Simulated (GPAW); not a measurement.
# GaSb: plasmons and their dispersion

Wanted: the plasmon energy of GaSb and how it moves with q. The cell comes from an older database entry, whose edges can differ from later determinations, mostly by under a per cent.

Program: GPAW 26.7.0. Level of theory: DFT, LDA, plane-wave PAW (GPAW data sets), scalar-relativistic, RPA, finite momentum transfer. Results are calculated unless marked as measured.

The database entry behind the starting cell differs from later determinations by our own check (about 0.4 % long), so it need not match the best structure at ambient conditions.

## (1) The starting structure

Symmetry: F-43m, No. 216, cubic system. Conventional cell: a = 6.118 Å, b = 6.118 Å, c = 6.118 Å, α = 90.00°, β = 90.00°, γ = 90.00°. Nearest to Sb lie 4 Ga at 2.65 Å. Nearest to Ga lie 4 Sb at 2.65 Å. Farther neighbours are not listed.

Coordinates:

```xyz
2
Lattice="0.0000 3.0590 3.0590 3.0590 0.0000 3.0590 3.0590 3.0590 0.0000" Properties=species:S:1:pos:R:3 pbc="T T T"
Sb    4.5885    4.5885    4.5885
Ga    0.0000    0.0000    0.0000
```

## (2) Bands for the response

At the fixed density, many empty bands are solved on the mesh of the response, since the spectrum sums over them.

This step: DFT, LDA, plane-wave PAW (GPAW data sets), scalar-relativistic, bands at fixed density (GPAW 26.7.0).

nscf.py

```python
from ase.dft.bandgap import bandgap
from gpaw import GPAW, FermiDirac

calc = GPAW('gs.gpw').fixed_density(kpts={'size': (10, 10, 10), 'gamma': True}, nbands=58, convergence={'bands': 52},
                                    occupations=FermiDirac(0.05), txt='nscf.txt')
print('gap (eV)', bandgap(calc, output=None)[0])
print('direct gap (eV)', bandgap(calc, direct=True, output=None)[0])
print('top band over the Fermi level (eV)', min(calc.get_eigenvalues(kpt=k)[51] for k in range(len(calc.get_ibz_k_points()))) - calc.get_fermi_level())
calc.write('full.gpw', mode='all')
```

Started as:

```console
> OMP_NUM_THREADS=1 python nscf.py
```

Numbers of over 12 decimals in the logs are rounded to 6 here.

The program printed:

```text
Diagonalizing LCAO Hamiltonian
Converting LCAO to pw mode
convergence criteria:
- Maximum integral of absolute [eigenst]ate change: 4e-08 eV^2 / valence electron
maximum number of iterations: 150

SCF iterations
|iter     |      energy | eigst |  dens |
|iter:   1||             | +3.97 |       |
|iter:   2||             | +2.63 |       |
|iter:   3||             | +1.58 |       |
[...]
|iter:  11||             | -6.16 |       |
|iter:  12||             | -6.92 |       |
|iter:  13||             | -7.40c|       |
SCF steps: 13
  __  _  _
 | _ |_)|_||  |
 |__||  | ||/\| - 26.7.0

Versions:
  Python: 3.12.14
  ASE:    3.29.0
  Numpy:  2.5.5
  Scipy:  1.18.1
  Libxc:  7.0.0

Input parameters:
  mode=PW(ecut=500.0),
  convergence={'bands': 52},
  gpts=array([24, 24, 24]),
  kpts=MonkhorstPack(size=(10, 10, 10), gamma=True),
  maxiter=150,
  nbands=58,
  occupations=Occupations(name='fermi-dirac', width=0.05, fixmagmom=False),
  parallel={},
  xc=XC(name='LDA')

--- standard output ---
gap (eV) 0.0
direct gap (eV) 0.0
top band over the Fermi level (eV) 35.979375
```

Run time: 2.8 min. Hardware: 1 thread of Arm Neoverse N1, shared host; peak memory 0.22 GiB.

## (3) Loss at finite momentum

At finite momentum transfer the loss function −Im 1/ε shows plasmons and single-particle transitions.

This step: DFT, LDA, plane-wave PAW (GPAW data sets), scalar-relativistic, RPA, finite momentum transfer (GPAW 26.7.0).

eels.py

```python
import numpy as np
from gpaw.response.df import DielectricFunction

df = DielectricFunction('full.gpw', frequencies={'type': 'nonlinear', 'domega0': 0.03, 'omega2': 8},
                        ecut=50,
                        eta=0.15,
                        nbands=52,
                        txt='df.txt')
for i, q_c in enumerate([[0.1000000000, 0.0000000000, 0.0000000000], [0.2000000000, 0.0000000000, 0.0000000000], [0.3000000000, 0.0000000000, 0.0000000000], [0.4000000000, 0.0000000000, 0.0000000000]]):
    df.get_eels_spectrum(xc='RPA', q_c=np.array(q_c), filename=f'eels_{i}.csv')
```

Started as:

```console
> OMP_NUM_THREADS=1 python eels.py
```

The program printed:

```text
Using integrator: PointIntegrator
NonLinearFrequencyDescriptor(from 0.000 to 70.925 eV, 507 points)
Nonperiodic BCs:  [False False False]
Using integrator: PointIntegrator
NonLinearFrequencyDescriptor(from 0.000 to 70.925 eV, 507 points)
Nonperiodic BCs:  [False False False]
Using integrator: PointIntegrator

Calculating chi0 body with:
    Ground state adapter containing:
    Number of spins: 1
    Number of kpoints: 1000
    Number of irreducible kpoints: 47
    Number of completely occupied states: 6
    Number of partially occupied states: 10

    Linear response parametrization:
    q_c: [0.1, 0.0, 0.0]
    Number of frequency points: 507
    Planewave cutoff: 50.0
    Number of bands: 52
    Number of planewaves: 58
    Broadening (eta): 0.15

Integrating chi0 body.

Symmetries of q_c:
    Direct symmetries (Uq -> q): 6
    Indirect symmetries (TUq -> q): 0
In total 6 allowed symmetries.

220 groups of equivalent kpoints. 78.0% reduction.

Integral kind: spectral function
```

Elapsed: 3.2 min, on 1 thread; peak memory 0.31 GiB.

Numbers from this step:

```
centre of weight of the strongest loss peak in the window : 14.88 eV
```

The momentum lies along (-0.58, 0.58, 0.58); shown as far as the bands summed reach, 36 eV; sum at mesh points, not converged in k. The loss function −Im 1/ε(q,E) by energy loss; read off at these points:

```
energy loss (eV)  q = 0.18 Å⁻¹  q = 0.36 Å⁻¹  q = 0.53 Å⁻¹  q = 0.71 Å⁻¹
             0.0             0             0             0             0
             2.0        0.0245        0.0115       0.00853       0.00716
             4.0        0.0516        0.0663        0.0547        0.0522
             6.0         0.123        0.0856         0.103         0.104
             8.0         0.296         0.225         0.188         0.186
            10.0         0.440         0.400         0.367         0.313
            12.0          1.09         0.893         0.640         0.550
            14.0          3.22          2.53          1.76          1.24
            15.1          3.24          3.53          2.74          1.90
            15.4          3.21          3.52          3.30          2.02
            16.0          2.68          2.69          2.67          2.05
            17.6          1.07          1.25          1.63          2.35
            18.0         0.907          1.13          1.45          1.91
            20.0         0.407         0.490         0.659          1.04
            22.0         0.224         0.250         0.339         0.441
            24.0         0.129         0.144         0.161         0.182
            26.0        0.0726        0.0717        0.0813        0.0995
            28.0        0.0380        0.0404        0.0453        0.0541
            30.0        0.0886        0.0874        0.0895        0.0951
            32.0         0.105         0.109         0.112         0.115
            34.0         0.110         0.110         0.113         0.118
```

The loss function −Im 1/ε(q,E) (q = 0.18 Å⁻¹) has its highest peak at 14.1 eV.

## (4) Outcome

| Quantity | Value |
| --- | --- |
| centre of weight of the strongest loss peak in the window (loss at finite momentum, q = 0.18 per Å) | 14.9 eV |

What this shows: At q = 0.18 Å⁻¹ the loss function has distinct maxima near 14.2 eV. Loss at finite momentum: the centre of weight of the main loss peak, taken over the points above half height, moves from 14.9 eV at q = 0.18 Å⁻¹ to 16.6 eV at 0.71 Å⁻¹. Heights and fine structure depend on the k-mesh and the broadening typed. Spin-orbit coupling is left out although heavy atoms are present. The window ends at 36 eV, and stronger loss can lie above it. 

[Machine, clock and banner lines and Python warnings are left out of the logs.]

[Logs are printed without paths, hosts, clocks, repeated set-up lines and the standing remarks that a program may print on its own settings, such as how far it seeks lower states.]

[Hosts, paths, dates, database ids (printed as entryN), source tags and the programs' standing remarks are cut or masked in the printed files.]
